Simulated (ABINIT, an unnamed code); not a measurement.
**K2NaInF6 (Fm-3m): G0W0 on several meshes in ABINIT**

Wanted: mesh dependence and cost of G0W0 for K2NaInF6 (Fm-3m).

Calculated with ABINIT 10.8.3; PBEsol and many-body steps on it, plane waves.

## 1. Set-up

The structure is cubic, space group Fm-3m (No. 225). The conventional cell has a = 8.732 Å, b = 8.732 Å, c = 8.732 Å, α = 90.00°, β = 90.00°, γ = 90.00°. K has 12 F at 3.09 Å nearest. Nearest to Na lie 6 F at 2.27 Å. In has 6 F at 2.10 Å nearest. F has 1 In at 2.10 Å and 1 Na at 2.27 Å and 4 K at 3.09 Å nearest. Farther neighbours and most contacts between anions are not listed.

The cell and positions are those that the Materials Project relaxed with its own functionals (PBE, PBE+U or r2SCAN), kept fixed.

## 2. Empty states on the mesh, 2×2×2 mesh, 473 bands

This step: ABINIT 10.8.3; DFT, PBEsol, plane waves, norm-conserving pseudopotentials.

The sums over transitions need many empty states on a uniform mesh; this step solves for them.

The input, run.abi:

```
acell 3*1.0 Angstrom
rprim 
  0.000000000000 4.365792000000 4.365792000000
  4.365792000000 0.000000000000 4.365792000000
  4.365792000000 4.365792000000 0.000000000000
ntypat 4
znucl 19 11 49 9
natom 10
typat 1 1 2 3 4 4 4 4 4 4
xred 
  0.750000000000 0.750000000000 0.750000000000
  0.250000000000 0.250000000000 0.250000000000
  0.500000000000 0.500000000000 0.500000000000
  0.000000000000 0.000000000000 0.000000000000
  0.759484000000 0.240516000000 0.240516000000
  0.240516000000 0.240516000000 0.759484000000
  0.240516000000 0.759484000000 0.759484000000
  0.240516000000 0.759484000000 0.240516000000
  0.759484000000 0.240516000000 0.759484000000
  0.759484000000 0.759484000000 0.240516000000
pp_dirpath "pseudos"
pseudos "K.upf, Na.upf, In.upf, F.upf"
ecut 38
ngkpt 2 2 2
nshiftk 1
shiftk 0 0 0
kptopt 1
chksymbreak 0
iscf -2
irdden 1
istwfk *1
nband 473
nbdbuf 42
tolwfr 1e-09
nstep 60
prtvol 0
indata_prefix "in"
outdata_prefix "out"
tmpdata_prefix "tmp"
```

Run with:

```console
> OMP_NUM_THREADS=2 mpirun -n 3 abinit run.abi > log
```

Numbers of over 12 decimals in the logs are rounded to 6 here.

The program printed:

```text
.Version 10.8.3 of ABINIT. v10.8.2 released Aug 2026.

 Symmetries : space group Fm -3 m (#225); Bravais cF (face-center cubic)
[... echo of the input left out ...]
== DATASET  1 ==================================================================
-   mpi_nproc: 3, omp_nthreads: 2 (-1 if OMP is not activated)

--- !DatasetInfo
iteration_state: {dtset: 1, }
dimensions: {natom: 10, nkpt: 3, mband: 473, nsppol: 1, nspinor: 1, nspden: 1, mpw: 12627, }
cutoff_energies: {ecut:  38.0, pawecutdg:  -1.0, }
[...]
3.79438    3.79533    3.79533    3.82546    3.82546    3.82550    3.83061    3.83062
   3.83071    3.83195    3.83201    3.85368    3.85812    3.87712    3.87945    3.88919
   3.89002
 prteigrs : prtvol=0 or 1, do not print more k-points.

== END DATASET(S) ==============================================================
================================================================================

 -outvars: echo values of variables after computation  --------
            nband         473
             nkpt           3
          spgroup         225
 [... the other variables as echoed above ...]

 Calculation completed.
```

Elapsed: 8.2 min, on 3 MPI ranks of Intel Xeon Platinum 8259CL at 2.50GHz (Skylake/Cascade Lake), shared host; peak memory 0.71 GiB.

This step gave:

| Quantity | Value |
| --- | --- |
| gap | 5.132 eV |
| k of the valence top | 0, 0, 0 |
| k of the conduction bottom | 0, 0, 0 |
| least direct gap | 5.132 eV |
| k points computed | 3 |
| lowest point of the top converged band, above the valence top | 98.7248 eV |

On this mesh the gap is 5.132 eV.

The density comes from a self-consistent run that is not shown.

## 3. Screening, 2×2×2 mesh, 202 bands, screening to 141.5 eV

The RPA dielectric matrix is built and inverted for each q.

This step: RPA screening on PBEsol, plane waves, norm-conserving pseudopotentials.

run.abi, as its differences from that of step 2:

```diff
@@ -28,10 +28,11 @@
 chksymbreak 0
-iscf -2
-irdden 1
 istwfk *1
-nband 473
-nbdbuf 42
-tolwfr 1e-09
-nstep 60
-prtvol 0
+occopt 1
+irdwfk 1
+optdriver 3
+nband 202
+ecuteps 5.2
+inclvkb 2
+awtr 1
+symchi 1
 indata_prefix "in"
```

Run with:

```console
> OMP_NUM_THREADS=1 mpirun -n 8 abinit run.abi > log
```

The program printed:

```text
.Version 10.8.3 of ABINIT. v10.8.2 released Aug 2026.

 Symmetries : space group Fm -3 m (#225); Bravais cF (face-center cubic)
[... echo of the input left out ...]
== DATASET  1 ==================================================================
-   mpi_nproc: 8, omp_nthreads: 1 (-1 if OMP is not activated)

--- !DatasetInfo
iteration_state: {dtset: 1, }
dimensions: {natom: 10, nkpt: 3, mband: 202, nsppol: 1, nspinor: 1, nspden: 1, mpw: 12627, }
cutoff_energies: {ecut:  38.0, pawecutdg:  -1.0, }
electrons: {nelect:   9.00000000E+01, charge:   0.00000000E+00, occopt:   1.00000000E+00, tsmear:   1.00000000E-02, }

 SCREENING: Calculation of the susceptibility and dielectric matrices

 Based on a program developped by R.W. Godby, V. Olevano, G. Onida, and L. Reining.
 Incorporated in ABINIT by V. Olevano, G.-M. Rignanese, and M. Torrent.
.Using double precision arithmetic ; gwpc =  8

[... cell and pseudopotentials left out ...]
--------------------------------------------------------------------------------

 ==== K-mesh for the wavefunctions ====
 Number of points in the irreducible wedge :     3
[... list of points left out ...]
 Together with 48 symmetry operations and time-reversal symmetry
 yields     8 points in the full Brillouin Zone.

 ==== Q-mesh for the screening function ====
 Number of points in the irreducible wedge :     3
[... list of points left out ...]
 Together with 48 symmetry operations and time-reversal symmetry
 yields     8 points in the full Brillouin Zone.

 setmesh: FFT mesh size selected  =    45x   45x   45
          total number of points  =        91125

 vcoul_init : cutoff-mode = AUXILIARY_FUNCTION
 q-points for optical limit:   1
     1)      0.000010    0.000020    0.000030

- screening: taking advantage of time-reversal symmetry
- Maximum band index for partially occupied states nbvw = 45
- Remaining bands to be divided among processors   nbcw = 157
- Number of bands treated by each node ~19

 Number of electrons calculated from density =   90.0000; Expected =   90.0000
 average of density, n =  0.080136
 r_s =    1.4389
 omega_plasma =   27.3067 [eV]

 calculating chi0 at frequencies [eV] :
  1    0.000000E+00    0.000000E+00
  2    0.000000E+00    2.730669E+01

--------------------------------------------------------------------------------
  q-point number  1        q = ( 0.000000, 0.000000, 0.000000) [r.l.u.]
--------------------------------------------------------------------------------
[... chi0 elements left out ...]
 For q-point:  0.000010 0.000020 0.000030
  dielectric constant =   1.9829
  dielectric constant without local fields =   2.1688

  Average fulfillment of the sum rule on Im[epsilon] for q-point    1 :     43.06  [%]
[... wings left out ...]
  q-point number  2        q = ( 0.500000, 0.000000, 0.000000) [r.l.u.]
--------------------------------------------------------------------------------
[... chi0 elements left out ...]
  Average fulfillment of the sum rule on Im[epsilon] for q-point    2 :     47.50  [%]

 [... 1 further q-points ...]
```

It took 81 s on 8 MPI ranks; peak memory 4.6 GiB.

Numbers from this step:

| Quantity | Value |
| --- | --- |
| ε∞ with local fields, on this mesh, along the program's q direction | 1.983 |
| the same without local fields | 2.169 |
| plasma frequency | 27.31 eV |
| plane waves in the screening matrix | 609 |

Local fields lower ε∞ by 9 %. On a Γ-centred mesh this coarse the value itself is usually too large, while a short band sum pulls it down.

## 4. 2×2×2

The self-energy is evaluated for the states that the input lists, and the levels follow from it, in one-shot runs by the linearised quasiparticle equation.

This step: G0W0 on PBEsol, plane waves, norm-conserving pseudopotentials.

run.abi, as its differences from that of step 3:

```diff
@@ -31,8 +31,15 @@
 irdwfk 1
-optdriver 3
+optdriver 4
 nband 202
+gwcalctyp 0
+ecutsigx 38
+symsigma 1
+nkptgw 1
+kptgw 
+  0.0000000000 0.0000000000 0.0000000000
+bdgw 
+  43 49
 ecuteps 5.2
-inclvkb 2
-awtr 1
-symchi 1
+irdscr 1
+ppmodel 1
 indata_prefix "in"
```

The program printed:

```text
.Version 10.8.3 of ABINIT. v10.8.2 released Aug 2026.

 Symmetries : space group Fm -3 m (#225); Bravais cF (face-center cubic)
[... echo of the input left out ...]
== DATASET  1 ==================================================================
-   mpi_nproc: 8, omp_nthreads: 1 (-1 if OMP is not activated)

--- !DatasetInfo
iteration_state: {dtset: 1, }
dimensions: {natom: 10, nkpt: 3, mband: 202, nsppol: 1, nspinor: 1, nspden: 1, mpw: 12627, }
cutoff_energies: {ecut:  38.0, pawecutdg:  -1.0, }
electrons: {nelect:   9.00000000E+01, charge:   0.00000000E+00, occopt:   1.00000000E+00, tsmear:   1.00000000E-02, }

 SIGMA: Calculation of the GW corrections

 Based on a program developped by R.W. Godby, V. Olevano, G. Onida, and L. Reining.
 Incorporated in ABINIT by V. Olevano, G.-M. Rignanese, and M. Torrent.
.Using double precision arithmetic ; gwpc =  8

[... cell and pseudopotentials left out ...]
--------------------------------------------------------------------------------

 ==== K-mesh for the wavefunctions ====
 Number of points in the irreducible wedge :     3
[... list of points left out ...]
 Together with 48 symmetry operations and time-reversal symmetry
 yields     8 points in the full Brillouin Zone.

 ==== Q-mesh for screening function ====
 Number of points in the irreducible wedge :     3
[... list of points left out ...]
 Together with 48 symmetry operations and time-reversal symmetry
 yields     8 points in the full Brillouin Zone.

 vcoul_init : cutoff-mode = AUXILIARY_FUNCTION
 q-points for optical limit:   1
     1)      0.000010    0.000020    0.000030
 setmesh: FFT mesh size selected  =    72x   72x   72
          total number of points  =       373248

 Number of electrons calculated from density =   90.0000; Expected =   90.0000
 average of density, n =  0.080136
 r_s =    1.4389
 omega_plasma =   27.3067 [eV]

 === KS Band Gaps ===
  >>>> For spin  1
   Minimum direct gap =   5.1322 [eV], located at k-point      :   0.0000  0.0000  0.0000
   Fundamental gap    =   5.1322 [eV], Top of valence bands at :   0.0000  0.0000  0.0000
                                       Bottom of conduction at :   0.0000  0.0000  0.0000
 SIGMA fundamental parameters:
 PLASMON POLE MODEL  1
 number of plane-waves for SigmaX                12627
 number of plane-waves for SigmaC and W            609
 number of plane-waves for wavefunctions         12627
 number of bands                                   202
 number of independent spin polarizations            1
 number of spinorial components                      1
 number of k-points in IBZ                           3
 number of q-points in IBZ                           3
 number of symmetry operations                      48
 number of k-points in BZ                            8
 number of q-points in BZ                            8
 number of frequencies for dSigma/dE                 9
 frequency step for dSigma/dE [eV]                0.25
 number of omega for Sigma on real axis              0
 max omega for Sigma on real axis  [eV]           0.00
 zcut for avoiding poles [eV]                     0.10

 EPSILON^-1 parameters (SCR file):
 dimension of the eps^-1 matrix on file            609
 dimension of the eps^-1 matrix used               609
 number of plane-waves for wavefunctions         12627
 number of bands                                   202
 number of q-points in IBZ                           3
 number of frequencies                               2
 number of real frequencies                          1
 number of imag frequencies                          1

 matrix elements of self-energy operator (all in [eV])

 Perturbative Calculation

--- !SelfEnergy_ee
iteration_state: {dtset: 1, }
kpoint     : [   0.000,    0.000,    0.000, ]
spin       : 1
KS_gap     :    5.132
QP_gap     :    8.940
Delta_QP_KS:    3.808
data: !SigmaeeData |
     Band     E0 <VxcDFT>   SigX SigC(E0)      Z dSigC/dE  Sig(E)    E-E0       E
       43  -0.693 -22.294 -29.769   5.218   0.808  -0.238 -24.117  -1.823  -2.516
       44  -0.693 -22.294 -29.769   5.218   0.808  -0.238 -24.117  -1.823  -2.516
       45  -0.693 -22.294 -29.769   5.218   0.808  -0.238 -24.117  -1.823  -2.516
       46   4.439 -12.502  -8.051  -2.210   0.886  -0.129 -10.517   1.985   6.424
       47   8.677 -10.689  -5.399  -2.596   0.895  -0.118  -8.279   2.409  11.087
       48   8.677 -10.689  -5.399  -2.596   0.895  -0.118  -8.279   2.409  11.087
       49   8.677 -10.689  -5.399  -2.596   0.895  -0.118  -8.279   2.409  11.087

== END DATASET(S) ==============================================================
================================================================================

 -outvars: echo values of variables after computation  --------
           etotal      0.0000000000E+00
            nband         202
             nkpt           3
          spgroup         225
 [... the other variables as echoed above ...]

 Calculation completed.
```

Run time: 21 s. Hardware: 8 MPI ranks; peak memory 3.9 GiB.

Numbers from this step:

```
G0W0 gap on the points computed              : 8.940 eV
starting gap on the mesh                     : 5.132 eV
k of the valence top                         : 0, 0, 0
k of the conduction bottom                   : 0, 0, 0
Z at the valence top                         : 0.808
Z at the conduction bottom                   : 0.886
least direct G0W0 gap on the computed points : 8.940 eV
```

The gap on the mesh goes from 5.13 eV to 8.94 eV, a correction of +3.81 eV.

## 5. Empty states on the mesh, 4×4×4 mesh, 222 bands

This step: DFT, PBEsol, plane waves, norm-conserving pseudopotentials.

run.abi, as its differences from that of step 4:

```diff
@@ -23,3 +23,3 @@
 ecut 38
-ngkpt 2 2 2
+ngkpt 4 4 4
 nshiftk 1
@@ -28,18 +28,10 @@
 chksymbreak 0
+iscf -2
+irdden 1
 istwfk *1
-occopt 1
-irdwfk 1
-optdriver 4
-nband 202
-gwcalctyp 0
-ecutsigx 38
-symsigma 1
-nkptgw 1
-kptgw 
-  0.0000000000 0.0000000000 0.0000000000
-bdgw 
-  43 49
-ecuteps 5.2
-irdscr 1
-ppmodel 1
+nband 222
+nbdbuf 20
+tolwfr 1e-09
+nstep 60
+prtvol 0
 indata_prefix "in"
```

The program printed:

```text
.Version 10.8.3 of ABINIT. v10.8.2 released Aug 2026.

 Symmetries : space group Fm -3 m (#225); Bravais cF (face-center cubic)
[... echo of the input left out ...]
== DATASET  1 ==================================================================
-   mpi_nproc: 8, omp_nthreads: 1 (-1 if OMP is not activated)

--- !DatasetInfo
iteration_state: {dtset: 1, }
dimensions: {natom: 10, nkpt: 8, mband: 222, nsppol: 1, nspinor: 1, nspden: 1, mpw: 12627, }
cutoff_energies: {ecut:  38.0, pawecutdg:  -1.0, }
[...]
1.95722    1.95722    1.95722    1.98332    1.99841    1.99841    1.99841    2.04514
   2.04514    2.04514    2.06262    2.06262    2.12240    2.12241    2.12244    2.12284
   2.14898    2.14930    2.15804    2.15845    2.15866    2.15887
 prteigrs : prtvol=0 or 1, do not print more k-points.

== END DATASET(S) ==============================================================
================================================================================

 -outvars: echo values of variables after computation  --------
            nband         222
             nkpt           8
          spgroup         225
 [... the other variables as echoed above ...]

 Calculation completed.
```

The job ended after 3.7 min (8 MPI ranks; peak memory 1.2 GiB).

Numbers from this step:

| Property | Result |
| --- | --- |
| gap | 5.132 eV |
| k of the valence top | 0, 0, 0 |
| k of the conduction bottom | 0, 0, 0 |
| least direct gap | 5.132 eV |
| k points computed | 8 |
| lowest point of the top converged band, above the valence top | 53.9520 eV |

On this mesh the gap is 5.132 eV.

## 6. Screening, 4×4×4 mesh, 202 bands, screening to 141.5 eV

This step: RPA screening on PBEsol, plane waves, norm-conserving pseudopotentials.

run.abi, as its differences from that of step 5:

```diff
@@ -28,10 +28,11 @@
 chksymbreak 0
-iscf -2
-irdden 1
 istwfk *1
-nband 222
-nbdbuf 20
-tolwfr 1e-09
-nstep 60
-prtvol 0
+occopt 1
+irdwfk 1
+optdriver 3
+nband 202
+ecuteps 5.2
+inclvkb 2
+awtr 1
+symchi 1
 indata_prefix "in"
```

The program printed:

```text
.Version 10.8.3 of ABINIT. v10.8.2 released Aug 2026.

 Symmetries : space group Fm -3 m (#225); Bravais cF (face-center cubic)
[... echo of the input left out ...]
== DATASET  1 ==================================================================
-   mpi_nproc: 8, omp_nthreads: 1 (-1 if OMP is not activated)

--- !DatasetInfo
iteration_state: {dtset: 1, }
dimensions: {natom: 10, nkpt: 8, mband: 202, nsppol: 1, nspinor: 1, nspden: 1, mpw: 12627, }
cutoff_energies: {ecut:  38.0, pawecutdg:  -1.0, }
electrons: {nelect:   9.00000000E+01, charge:   0.00000000E+00, occopt:   1.00000000E+00, tsmear:   1.00000000E-02, }

 SCREENING: Calculation of the susceptibility and dielectric matrices

 Based on a program developped by R.W. Godby, V. Olevano, G. Onida, and L. Reining.
 Incorporated in ABINIT by V. Olevano, G.-M. Rignanese, and M. Torrent.
.Using double precision arithmetic ; gwpc =  8

[... cell and pseudopotentials left out ...]
--------------------------------------------------------------------------------

 ==== K-mesh for the wavefunctions ====
 Number of points in the irreducible wedge :     8
[... list of points left out ...]
 Together with 48 symmetry operations and time-reversal symmetry
 yields    64 points in the full Brillouin Zone.

 ==== Q-mesh for the screening function ====
 Number of points in the irreducible wedge :     8
[... list of points left out ...]
 Together with 48 symmetry operations and time-reversal symmetry
 yields    64 points in the full Brillouin Zone.

 setmesh: FFT mesh size selected  =    45x   45x   45
          total number of points  =        91125

 vcoul_init : cutoff-mode = AUXILIARY_FUNCTION
 q-points for optical limit:   1
     1)      0.000010    0.000020    0.000030

- screening: taking advantage of time-reversal symmetry
- Maximum band index for partially occupied states nbvw = 45
- Remaining bands to be divided among processors   nbcw = 157
- Number of bands treated by each node ~19

 Number of electrons calculated from density =   90.0000; Expected =   90.0000
 average of density, n =  0.080136
 r_s =    1.4389
 omega_plasma =   27.3067 [eV]

 calculating chi0 at frequencies [eV] :
  1    0.000000E+00    0.000000E+00
  2    0.000000E+00    2.730669E+01

--------------------------------------------------------------------------------
  q-point number  1        q = ( 0.000000, 0.000000, 0.000000) [r.l.u.]
--------------------------------------------------------------------------------
[... chi0 elements left out ...]
 For q-point:  0.000010 0.000020 0.000030
  dielectric constant =   1.9710
  dielectric constant without local fields =   2.1563

  Average fulfillment of the sum rule on Im[epsilon] for q-point    1 :     43.04  [%]
[... wings left out ...]
  q-point number  2        q = ( 0.250000, 0.000000, 0.000000) [r.l.u.]
--------------------------------------------------------------------------------
[... chi0 elements left out ...]
  Average fulfillment of the sum rule on Im[epsilon] for q-point    2 :     51.21  [%]

 [... 6 further q-points ...]
```

Elapsed: 12 min, on 8 MPI ranks; peak memory 8.8 GiB.

This step gave:

```
ε∞ with local fields, on this mesh, along the program's q direction : 1.971
the same without local fields                                       : 2.156
plasma frequency                                                    : 27.31 eV
plane waves in the screening matrix                                 : 609
```

(Continued in part 2 of 2.)

[Paths, hosts, dates, memory and timing lines, banners, echoed tables and standing remarks are left out of the program output.]

[Logs are printed without paths, hosts, clocks, repeated set-up lines and the standing remarks that a program may print on its own settings, such as how far it seeks lower states.]

[Runs of the session that timed out or met a known fault of the program may be left out.]

[Hosts, paths, dates, database ids (printed as entryN), source tags and the programs' standing remarks are cut or masked in the printed files.]

[G0W0 gaps are taken among the corrected bands and points alone; a level outside them can change the order at an edge.]

[Where the unnamed code stands beside ABINIT at settings called matched, ABINIT's density can come from a denser mesh and the files from another edition; pairs whose starting gaps differed by over 0.03 eV were left out, so agreement reads better than it is.]
